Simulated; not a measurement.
## HgS (Fm-3m): Grüneisen parameters

Aim: how the phonons of HgS (Fm-3m) shift with volume, and the thermal expansion that follows.

Program: an electronic-structure code. Level of theory: DFT PBEsol, scalar-relativistic, plane waves, PAW; PAW set soft_1. Results are calculated unless marked as measured.

### Step 1. The starting structure

It takes space group Fm-3m (No. 225, cubic). The conventional cell has a = 5.452 Å, b = 5.452 Å, c = 5.452 Å, α = 90.00°, β = 90.00°, γ = 90.00°. Hg has 6 S at 2.73 Å nearest. Nearest to S lie 6 Hg at 2.73 Å. Farther neighbours and most contacts between anions are not listed.

### Step 2. The dispersion

The cell comes from relaxations at this level that are not shown. Stability and thermal properties need the whole zone. Linear response on a 4×4×4 q mesh gives force constants as far as a supercell of that size would.

Contents of input.yaml:

```yaml
crystal:
  lattice:
    - [0.0, 2.7261758284, 2.7261758284]
    - [2.7261758284, 0.0, 2.7261758284]
    - [2.7261758284, 2.7261758284, 0.0]
  atoms:
    - { symbol: Hg, position: [0.0, 0.0, 0.0] }
    - { symbol: S, position: [0.5, 0.5, 0.5] }
kpoints:
  mp_grid: { grid: [16, 16, 16] }
hamiltonian:
  xc: pbesol
  pseudopotentials: { kind: paw, paw: { folder: soft_1 }, xc_functional: pbe }
scf:
  occupations: { method: methfessel_paxton, width: 0.2 }
output:
  eigenvalues: true
phonons:
  method: dfpt
  qmesh: [4, 4, 4]
  temperatures: { t_max: 1000, t_step: 50 }
  qpath:
    path:
      - [[0.0, 0.0, 0.0], [0.5, 0.0, 0.5], [0.625, 0.25, 0.625]]
      - [[0.375, 0.375, 0.75], [0.0, 0.0, 0.0], [0.5, 0.5, 0.5], [0.5, 0.25, 0.75], [0.5, 0.0, 0.5]]
    npoints: 10
```

The run is started by

```bash
dft run input.yaml --threads 4 --pin off --max-ram 10240MiB --backend cpu --events-out ev --progress --plain --runs-dir out
```

Numbers of over 12 decimals in the logs are rounded to 6 here.

What it wrote:

```text
Engine: dft, aarch64-unknown-linux-gnu
Pseudopotentials: kind: paw
Pseudopotential: Hg, paw, valence charge 20, recommended cutoff 420 eV (normal), soft_1/Hg.paw
Pseudopotential: S, paw, valence charge 6, recommended cutoff 420 eV (normal), soft_1/S.paw
Functional definition: PBEsol
  exchange = pbesol_x
  correlation = pbesol_c
Crystal: 2 atoms, lattice volume = 40.522 Å³
Basis set: ecut = 420 eV, 821 PW (Γ), exchange–correlation on 54×54×54 points (8 copies of the dense FFT grid, shifted against one another)
Bands: 17, of which v1, the nominal top of the filled ones, is band 13 counted from 1 (12 counted from 0)
Symmetry: 48 space group operations
k-points: 145 of 4096
Non-local potential: Hg, projectors of the file, l = 0: 3, l = 1: 2, l = 2: 2, l = 3: 1
Non-local potential: S, projectors of the file, l = 0: 2, l = 1: 2, l = 2: 1
PAW form: soft (Blöchl's): semilocal exchange-correlation on the pseudo side does not see the compensation charge
PAW frozen core: Hg, regenerated for the run's functional, and the local potential with it (the file was generated under x = pbe(κ = 0.804, μ = 0.219515), c = pbe(β = 0.066725))
PAW frozen core: S, regenerated for the run's functional, and the local potential with it (the file was generated under x = pbe(κ = 0.804, μ = 0.219515), c = pbe(β = 0.066725))
PAW one-centre angular grid: Hg, 590 points (default); XC on 64 Gauss nodes
PAW one-centre angular grid: S, 110 points (default); XC on 64 Gauss nodes
Initial density: superposition of atomic densities (chi_scale 0.1, normalization cell, long waves kept (reshape's long-wave potential 0.00 eV rms))
Initial wavefunctions: pseudopotential atomic-orbital guess
Functional: x = pbesol(κ = 0.804, μ = 0.123457), c = pbesol(β = 0.046)
SCF iter   1: F=—  HF=-14555.031565 eV  |F-HF|=—  |Δ(HF+E_count)|=         —  Δρ=2.23e-2  dr2=1.88e-1  ethr=3.10e-3  ⟨swp⟩=6.4  Hψ=13289  notcnv=0
preconditioner: auto → Kerker (q_TF=auto, 2.534 Å⁻¹)  [metal: Δε(μ)=0.026 eV  Ē_g=11.412 eV  σ=0.200 eV  W_gap=0.11  n_scr=14 (ndim 8)  ℏωp=24.7 eV  f_vac=0.000  D(μ)=1.02/eV (n_scr^D=8)]
SCF iter   2: F=—  HF=-14555.007898 eV  |F-HF|=—  |Δ(HF+E_count)|=   2.37e-2  S|Δr|=    0.00e0  Δρ=1.35e-2  dr2=7.39e-2  ethr=7.23e-4  ⟨swp⟩=1.0  Hψ=3625  notcnv=0
SCF iter   3: F=—  HF=-14554.990410 eV  |F-HF|=—  |Δ(HF+E_count)|=   1.75e-2  S|Δr|=    0.00e0  Δρ=2.67e-3  dr2=1.64e-3  ethr=2.84e-4  ⟨swp⟩=2.2  Hψ=3197  notcnv=0
SCF iter   4: F=—  HF=-14554.990862 eV  |F-HF|=—  |Δ(HF+E_count)|=   4.53e-4  S|Δr|=    0.00e0  Δρ=6.85e-4  dr2=1.31e-4  ethr=6.32e-6  ⟨swp⟩=2.5  Hψ=5269  notcnv=0
SCF iter   5: F=—  HF=-14554.990890 eV  |F-HF|=—  |Δ(HF+E_count)|=   2.82e-5  S|Δr|=    0.00e0  Δρ=8.56e-5  dr2=2.00e-6  ethr=5.04e-7  ⟨swp⟩=2.3  Hψ=3778  notcnv=0
SCF iter   6: F=—  HF=-14554.990890 eV  |F-HF|=—  |Δ(HF+E_count)|=   1.65e-7  S|Δr|=    0.00e0  Δρ=1.60e-5  dr2=5.50e-8  ethr=7.70e-9  ⟨swp⟩=2.3  Hψ=3842  notcnv=0
SCF iter   7: F=—  HF=-14554.990890 eV  |F-HF|=—  |Δ(HF+E_count)|=   8.25e-8  S|Δr|=    0.00e0  Δρ=3.43e-6  dr2=5.42e-9  ethr=2.12e-10  ⟨swp⟩=2.0  Hψ=3825  notcnv=0
SCF iter   8: F=—  HF=-14554.990890 eV  |F-HF|=—  |Δ(HF+E_count)|=   2.04e-9  S|Δr|=    0.00e0  Δρ=8.19e-7  dr2=3.03e-10  ethr=2.08e-11  ⟨swp⟩=2.1  Hψ=3636  notcnv=0
SCF iter   9: F=—  HF=-14554.990890 eV  |F-HF|=—  |Δ(HF+E_count)|=  3.46e-10  S|Δr|=    0.00e0  Δρ=1.40e-7  dr2=1.05e-11  ethr=1.16e-12  ⟨swp⟩=2.0  Hψ=3686  notcnv=0
SCF iter  10: F=-14554.990890 eV  HF=-14554.990890 eV  |F-HF|=3.64e-12  |Δ(HF+E_count)|=  3.64e-12  S|Δr|=    0.00e0  Δρ=2.43e-8  dr2=1.79e-13  ethr=1.00e-12  ⟨swp⟩=5.8  Hψ=9666  notcnv=0
SCF 1 converged in 10 iterations: F = -14554.990890 eV  dr2 = 1.79e-13
  greatest PAW one-centre occupation: 1.000 electrons in one spin orbital (limit 2), on the Hg atom at site 0 (counted from 0), in its partial waves of l = 0
Initial density: read from a saved state, or passed on in memory by an earlier SCF of this step, an earlier step, the calling program or the single point that the run made first
iter 1 solved again at ethr=7.04e-8 eV; its pass at ethr=3.10e-3 eV (dr2=1.83e-5 eV) is discarded
SCF iter   1: F=—  HF=-14554.990884 eV  |F-HF|=—  |Δ(HF+E_count)|=         —  Δρ=4.13e-7  dr2=6.85e-11  ethr=7.04e-8  ⟨swp⟩=4.0  Hψ=21008  notcnv=0
eigensolver tolerance schedule: the retry pair's looser diagonalisation over-reported the residual by 267190.49 of it (diagonalisation noise at an unbounded share of the residual, at the tolerance the schedule requests for it); recorded, not acted on — ethr = c·dr2/N_el stays at c = 1.0e-1
preconditioner: auto → Kerker (q_TF=auto, 2.534 Å⁻¹)  [metal: Δε(μ)=0.013 eV  Ē_g=11.531 eV  σ=0.200 eV  W_gap=0.06  n_scr=14 (ndim 8)  ℏωp=24.7 eV  f_vac=0.004  D(μ)=1.14/eV (n_scr^D=8)]
SCF iter   2: F=—  HF=-14554.990890 eV  |F-HF|=—  |Δ(HF+E_count)|=   6.29e-6  S|Δr|=    0.00e0  Δρ=2.46e-7  dr2=2.30e-11  ethr=1.00e-12  ⟨swp⟩=4.0  Hψ=6633  notcnv=0
SCF iter   3: F=-14554.990890 eV  HF=-14554.990890 eV  |F-HF|=1.64e-11  |Δ(HF+E_count)|=  3.64e-12  S|Δr|=    0.00e0  Δρ=1.53e-7  dr2=8.94e-12  ethr=1.00e-12  ⟨swp⟩=3.7  Hψ=7113  notcnv=0
SCF 2 converged in 3 iterations: F = -14554.990890 eV  dr2 = 8.94e-12
phonons: the bands overlap, so this run is a metal and interpolates without the dipole-dipole term. If the crystal is really an insulator or semiconductor, its LO-TO splitting is missing
NSCF: frozen V_eff on 145 k-points
NSCF: frozen V_eff on 349 k-points
DFPT response loops at q = (0, 0, 0) (fractional): preconditioner auto → Kerker (q_TF=auto, 2.534 Å⁻¹) (partly filled bands, converged f_vac=0.004); β = 1.00, the filter's whole step (`scf.mixing.beta` (0.50) is not read by the response loops under this deck's `scf.mixing.preconditioner`; to damp them name `kerker` or `kerker_dos`, under which they read `scf.mixing.beta`, and type it under 1.00, their step now; both keys bind the ground state too); Broyden in place of MSR1
NSCF: frozen V_eff on 4352 k-points
DFPT response loops at q = (0, 0, 0.25) (fractional): mixed as the last ones told, above
NSCF: frozen V_eff on 2196 k-points
DFPT response loops at q = (0, 0, -0.5) (fractional): mixed as the last ones told, above
NSCF: frozen V_eff on 2320 k-points
DFPT response loops at q = (0, 0.25, 0.25) (fractional): mixed as the last ones told, above
NSCF: frozen V_eff on 8192 k-points
DFPT response loops at q = (0, 0.25, -0.5) (fractional): mixed as the last ones told, above
NSCF: frozen V_eff on 4352 k-points
DFPT response loops at q = (0, 0.25, -0.25) (fractional): mixed as the last ones told, above
NSCF: frozen V_eff on 1242 k-points
DFPT response loops at q = (0, -0.5, -0.5) (fractional): mixed as the last ones told, above
NSCF: frozen V_eff on 2320 k-points
DFPT response loops at q = (0.25, -0.5, -0.25) (fractional): mixed as the last ones told, above
SCF converged after 10 iterations
Stability not checked: this state was not tested for a lower state beside it, because cold or Methfessel-Paxton smearing, or corrected tetrahedra, fill the levels in a way that the test cannot read (fill_not_monotonic; see scf.lower_state_search)
Free energy (F): -14554.990890 eV
Harris-Foulkes:  -14554.990890 eV  (|F-HF|=3.64e-12)
Internal energy: -14554.988078 eV  (E = F + TS)
E sigma→0 (E₀):  -14554.990187 eV
Entropy (-TS):   -0.002812 eV (-1.406 meV/atom)
Fermi energy:    11.406891 eV
Step filling:    the computed levels leave a gap of 0.0221 eV = 0.1 smearing widths at the electron count; against every level under it full and every level over it empty, smearing changes F+E_penalty+E_count by -0.804 meV and its σ→0 estimate by -0.101 meV
--- Per-component energies (eV) ---
  E_band       = -414.369371
  E_kinetic    = 679.449511
  E_local      = -2922.253600  (includes V_loc(G=0)·N_el)
  E_nonlocal   = 121.986868
  E_hartree    = 1251.704278
  E_xc         = -296.154485
  E_vxc        = -330.624269  (∫ρ·V_xc dr)
  E_paw        = -10405.077445  (= ΣΔE_a)
  E_vpaw       = -466.336863  (= ΣTr[D̂ρ^β])
  E_aug_tail   = 0.000442  (compensation charges beyond the density's cutoff)
  E_ewald      = -2985.034306
  E_core_change = 0.390659  (= ΣΔE_core)
  E_smearing   = -0.002812  (= −TS)
  E_closure    = 0.000000  (closes the sum)
  Σ components = -14554.990890   (vs F -14554.990890, Δ=0.00e0)
--- Band table (eV; the first three rows and the last of 145) ---
  k-point 0: bands = [... 9 lower, 4.9887, 9.9917, 9.9917, 9.9917, 10.6879, 20.9063, 20.9063, 20.9063]
  k-point 1: bands = [... 9 lower, 5.0002, 9.3642, 10.0504, 10.0504, 11.3319, 20.2396, 20.8067, 20.8067]
  k-point 2: bands = [... 9 lower, 5.0411, 8.5345, 10.2166, 10.2166, 12.2102, 19.2338, 20.3192, 20.3192]
  k-point 144: bands = [... 9 lower, 6.0091, 7.5194, 7.8172, 7.8172, 13.7635, 17.7152, 18.7043, 18.7043]
--- Phonons (Γ-DFPT): 2 representative perturbations + reference (Σ response iterations 6) ---
  ASR residual: 4.308e-6 → 0.000e0 eV/Å²; symmetrization residual: 4.472e-7 eV/Å²
  ASR residual per site (eV/Å²): 4.31e-6 2.32e-6
  Γ frequencies (cm⁻¹): 0.00 0.00 0.00 146.42 146.42 146.42
--- Phonons (arbitrary-q DFPT): 8 irreducible q on the 4×4×4 mesh ---
  q = [0.0000, 0.0000, 0.0000] (star 1, of the zone-centre solve; hermiticity 4.10e-7, symmetrization 9.91e-12): -0.00 0.00 0.00 146.42 146.42 146.42
  q = [0.0000, 0.0000, 0.2500] (star 8, 2 solved perturbations on 2176 of 4096 k-point pairs; hermiticity 1.25e-6, symmetrization 1.38e-12): -29.79 -29.79 78.17 80.88 80.88 200.21
  q = [0.0000, 0.0000, -0.5000] (star 4, 2 solved perturbations on 1098 of 4096 k-point pairs; hermiticity 1.53e-13, symmetrization 7.96e-13): -129.51 -129.51 68.91 68.91 108.21 228.39
  q = [0.0000, 0.2500, 0.2500] (star 6, 4 solved perturbations in 3616 linear systems a pass and spin channel, the states on 1160 of 4096 k-point pairs; hermiticity 1.50e-6, symmetrization 8.56e-13): 35.91 35.91 81.18 165.32 175.60 175.60
  q = [0.0000, 0.2500, -0.5000] (star 24, 4 solved perturbations in 12544 linear systems a pass and spin channel, the states on 4096 of 4096 k-point pairs; hermiticity 1.38e-6, symmetrization 2.22e-12): 53.96 64.22 83.57 129.42 175.78 226.76
  q = [0.0000, 0.2500, -0.2500] (star 12, 4 solved perturbations in 6672 linear systems a pass and spin channel, the states on 2176 of 4096 k-point pairs; hermiticity 1.23e-6, symmetrization 8.45e-13): -105.94 49.77 69.23 93.30 203.71 205.10
  q = [0.0000, -0.5000, -0.5000] (star 3, 4 solved perturbations in 1940 linear systems a pass and spin channel, the states on 621 of 4096 k-point pairs; hermiticity 1.79e-6, symmetrization 5.79e-13): 44.69 44.69 63.74 197.41 197.41 255.41
  q = [0.2500, -0.5000, -0.2500] (star 6, 4 solved perturbations in 3498 linear systems a pass and spin channel, the states on 1160 of 4096 k-point pairs; hermiticity 1.80e-6, symmetrization 8.59e-13): 57.04 57.04 79.23 130.30 229.18 229.18
  sum rule: each row above includes the acoustic sum rule's correction from the zone centre's row sums; it moved no ω² by more than (0.14 cm⁻¹)²
  mesh force constants: q→R imaginary residual 4.90e-18; ASR residual 4.308e-6 → 0.000e0 eV/Å²; symmetrization residual 2.220e-15 eV/Å²
  interpolated dispersion: 62 rows × 6 modes
  density of states and harmonic sums: on the 20×20×20 q-mesh, interpolated from the force constants of a 4×4×4 supercell (no non-analytic term)
  largest difference from the sums on the solved wave vectors: F 6.02e-2 eV, S 7.52e-5 and C_V 1.97e-5 eV/K
  zero-point energy: 0.040400 eV/cell   skipped modes (ω ≤ 0): 119, of them read as no rigid motion or as one in doubt: 116 (4.340e-1 modes/cell left out, lowest -129.51 cm⁻¹)   left out of the sums: 7.24e-2 of the cell's modes: C_V's classical limit lies that fraction below 3 k_B per atom; for a crystal, a wire or a layer, F and S can be off by more, and a phonons.interpolated_qmesh denser along its periods is the remedy for the sampling
```

The job ended after 9.9 min (4 threads of Arm Neoverse V1, shared host; peak memory 5.5 GiB).

This step gave:

| Item | Value |
| --- | --- |
| volume per atom | 20.26 Å³ |
| gap on the k-mesh | 0 eV |
| sum-rule residual before enforcement | 4.31e-6 eV/Å² |
| lowest frequency on the path | -129.5 cm⁻¹ |
| point group | m-3m |
| highest frequency on the path or at a solved wavevector | 255.4 cm⁻¹ |
| highest optical mode at the zone centre (no LO-TO term) | 146.4 cm⁻¹ |
| lowest optical zone-centre mode | 146.4 cm⁻¹ |
| lowest mode on the q mesh (acoustic modes at Γ apart) | -129.5 cm⁻¹ |

Frequencies (cm⁻¹) solved at each irreducible wavevector; negative means imaginary. Frequencies by wavevector, by row:

```csv
q in reciprocal lattice units,star,mode 1,mode 2,mode 3,mode 4,mode 5,mode 6
0 0 0,1,0,0,0,146.4,146.4,146.4
0 0 0.25,8,-29.8,-29.8,78.2,80.9,80.9,200.2
0 0 -0.5,4,-129.5,-129.5,68.9,68.9,108.2,228.4
0 0.25 0.25,6,35.9,35.9,81.2,165.3,175.6,175.6
0 0.25 -0.5,24,54,64.2,83.6,129.4,175.8,226.8
0 0.25 -0.25,12,-105.9,49.8,69.2,93.3,203.7,205.1
0 -0.5 -0.5,3,44.7,44.7,63.7,197.4,197.4,255.4
0.25 -0.5 -0.25,6,57,57,79.2,130.3,229.2,229.2
```

Symmetry leaves 8 wavevectors to solve. The lowest mode among them, the acoustic zeros apart, lies at q = (0, 0, -0.5) and is imaginary, 129.5i cm⁻¹, so the energy falls along it.

### Step 3. Relaxing at another volume, volume ratio 0.97

The volume is scaled by 0.97 and held; symmetry leaves nothing to relax, so this is a single point. The modes can then be followed against volume.

input.yaml, the sections that differ from step 2:

```yaml
crystal:
  lattice:
    - [0.0, 2.698636816, 2.698636816]
    - [2.698636816, 0.0, 2.698636816]
    - [2.698636816, 2.698636816, 0.0]
  atoms:
    - { symbol: Hg, position: [0.0, 0.0, 0.0] }
    - { symbol: S, position: [0.5, 0.5, 0.5] }
output:
  forces: true
  stress: true
  eigenvalues: true
  write_density: true
  write_potential: true
  elf: true
  volumetric_format: npy
# kpoints, hamiltonian, scf: as in step 2
# phonons: removed
```

What it wrote:

```text
[...]
Crystal: 2 atoms, lattice volume = 39.306 Å³
Basis set: ecut = 420 eV, 749 PW (Γ), exchange–correlation on 54×54×54 points (8 copies of the dense FFT grid, shifted against one another)
Bands: 17, of which v1, the nominal top of the filled ones, is band 13 counted from 1 (12 counted from 0)
Symmetry: 48 space group operations
[...]
k-points: 145 of 4096
[...]
--- Band table (eV; the first three rows and the last of 145) ---
  k-point 0: bands = [... 9 lower, 5.4500, 10.4917, 10.4917, 10.4917, 11.3972, 21.5120, 21.5120, 21.5120]
  k-point 1: bands = [... 9 lower, 5.4616, 9.8995, 10.5550, 10.5550, 12.0063, 20.8301, 21.4172, 21.4172]
  k-point 2: bands = [... 9 lower, 5.5058, 9.0593, 10.7340, 10.7340, 12.8960, 19.8221, 20.9483, 20.9483]
  k-point 144: bands = [... 9 lower, 6.5676, 7.9914, 8.2531, 8.2531, 14.4521, 18.3482, 19.3105, 19.3105]
[key lines of the parts left out:]
SCF converged after 7 iterations
Free energy (F): -14554.981051 eV
Fermi energy:    12.008587 eV
P = ⅓ Tr σ = 2.6734 GPa (26.734 kbar)
```

Elapsed: 2 s, on 4 threads; peak memory 0.38 GiB.

Numbers from this step:

```
pressure        : 2.673 GPa
volume per atom : 19.65 Å³
```

ELF in the ac plane of the conventional cell at fractional y = 0.000, with atoms of Hg and S within 0.2 Å of it. It is the smooth field of the valence electrons, not physical close to the nuclei.

Values, 15 rows by 15 columns, each cell a mean:
```
0.62 0.50 0.39 0.26 0.50 0.80 0.58 0.19 0.36 0.78 0.69 0.31 0.31 0.46 0.58
0.47 0.43 0.31 0.21 0.39 0.73 0.80 0.73 0.78 0.80 0.57 0.24 0.25 0.38 0.46
0.32 0.28 0.21 0.14 0.22 0.47 0.66 0.72 0.70 0.57 0.32 0.14 0.17 0.25 0.31
0.32 0.28 0.20 0.10 0.11 0.20 0.29 0.33 0.32 0.25 0.14 0.09 0.14 0.24 0.31
0.71 0.64 0.45 0.21 0.14 0.21 0.28 0.32 0.30 0.25 0.17 0.14 0.32 0.57 0.69
0.74 0.80 0.71 0.38 0.21 0.32 0.42 0.47 0.45 0.38 0.25 0.25 0.57 0.80 0.78
0.22 0.60 0.80 0.49 0.25 0.39 0.50 0.62 0.57 0.45 0.30 0.32 0.70 0.78 0.36
0.06 0.50 0.81 0.50 0.26 0.41 0.53 0.72 0.62 0.47 0.32 0.33 0.72 0.73 0.19
0.49 0.74 0.78 0.44 0.24 0.36 0.47 0.53 0.50 0.42 0.28 0.29 0.66 0.80 0.58
0.81 0.78 0.62 0.29 0.18 0.27 0.36 0.41 0.39 0.32 0.21 0.20 0.47 0.73 0.80
0.52 0.45 0.30 0.13 0.11 0.18 0.24 0.26 0.25 0.21 0.14 0.11 0.22 0.39 0.50
0.26 0.24 0.17 0.11 0.13 0.29 0.44 0.50 0.49 0.38 0.21 0.10 0.14 0.21 0.26
0.40 0.36 0.26 0.17 0.30 0.62 0.78 0.81 0.80 0.71 0.45 0.20 0.21 0.31 0.39
0.53 0.47 0.36 0.24 0.45 0.78 0.74 0.50 0.60 0.80 0.64 0.28 0.28 0.43 0.50
0.71 0.53 0.40 0.26 0.52 0.81 0.49 0.06 0.22 0.74 0.71 0.32 0.32 0.47 0.62
```
Columns run along a (5.4 Å), rows up along c (5.4 Å), edges of the conventional cell, whose origin can differ from the input's. Atoms in or near the plane, at fractional coordinates: Hg at (0.00, 0.00), Hg at (0.50, 0.50), S at (0.50, 0.00), S at (0.00, 0.50).

Valence density in the ac plane of the conventional cell at fractional y = 0.000, with atoms of Hg and S within 0.2 Å of it. It is the smooth field of the valence electrons, not physical close to the nuclei.

Values in e/Å³, 15 rows by 15 columns, each cell a mean:
```
13  7  2  0  0  1  1  1  1  1  1  0  1  4 11
 5  3  1  0  0  0  1  1  1  1  0  0  0  2  4
 1  1  0  0  0  0  0  1  1  0  0  0  0  0  1
 0  0  0  0  0  0  0  0  0  0  0  0  0  0  0
 1  0  0  0  0  0  1  1  1  0  0  0  0  0  1
 1  1  0  0  0  1  3  5  4  2  0  0  0  1  1
 1  1  1  0  0  2  7 13 10  4  1  0  1  1  1
 0  1  1  0  0  3  9 16 13  5  1  0  1  1  1
 1  1  1  0  0  1  5  9  7  3  1  0  0  1  1
 1  1  0  0  0  0  1  3  2  1  0  0  0  0  1
 0  0  0  0  0  0  0  0  0  0  0  0  0  0  0
 0  0  0  0  0  0  0  0  0  0  0  0  0  0  0
 2  1  0  0  0  0  1  1  1  0  0  0  0  1  2
 9  5  1  0  0  1  1  1  1  1  0  0  1  3  7
15  9  2  0  0  1  1  0  1  1  1  0  1  5 13
```
Columns run along a (5.4 Å), rows up along c (5.4 Å), edges of the conventional cell, whose origin can differ from the input's. Atoms in or near the plane, at fractional coordinates: Hg at (0.00, 0.00), Hg at (0.50, 0.50), S at (0.50, 0.00), S at (0.00, 0.50).

Electrostatic potential energy in the ac plane of the conventional cell at fractional y = 0.000, with atoms of Hg and S within 0.2 Å of it. With pseudopotentials it is smooth inside the atoms' cores, unlike the true potential.

Ten even steps from '_' (-36 eV) to '@' (15 eV), each cell a mean:
```
__..==%%@@**......--%%@@**::__
..--##@@@@%%++::--##@@@@%%++::
**##@@@@@@@@%%%%%%@@@@@@@@%%**
@@@@@@@@@@@@@@@@@@@@@@@@@@@@@@
%%%%@@@@@@@@##**##%%@@@@@@@@%%
::++%%@@@@##--::::++%%@@@@##--
....**@@%%==..____::##@@%%--..
--..++@@%%==______::**@@%%::..
..::##@@%%++..__..--##@@%%++..
++##@@@@@@%%++====##@@@@@@%%**
@@@@@@@@@@@@%%%%%%@@@@@@@@@@@@
%%%%@@@@@@@@@@@@@@@@@@@@@@@@%%
==++%%@@@@@@##++**%%@@@@@@##==
__::++%%@@##::....++%%@@##--..
____==%%@@++..--..::%%@@**..__
```
Columns run along a (5.4 Å; values clipped at the 3rd and 97th percentile), rows up along c (5.4 Å), edges of the conventional cell, whose origin can differ from the input's. Atoms in or near the plane, at fractional coordinates: Hg at (0.00, 0.00), Hg at (0.50, 0.50), S at (0.50, 0.00), S at (0.00, 0.50).

[end of part 1 of 2]

[Logs are printed without paths, hosts, clocks, repeated set-up lines and the standing remarks that a program may print on its own settings, such as how far it seeks lower states.]

[Hosts, paths, dates, database ids (printed as entryN), source tags and the programs' standing remarks are cut or masked in the printed files.]
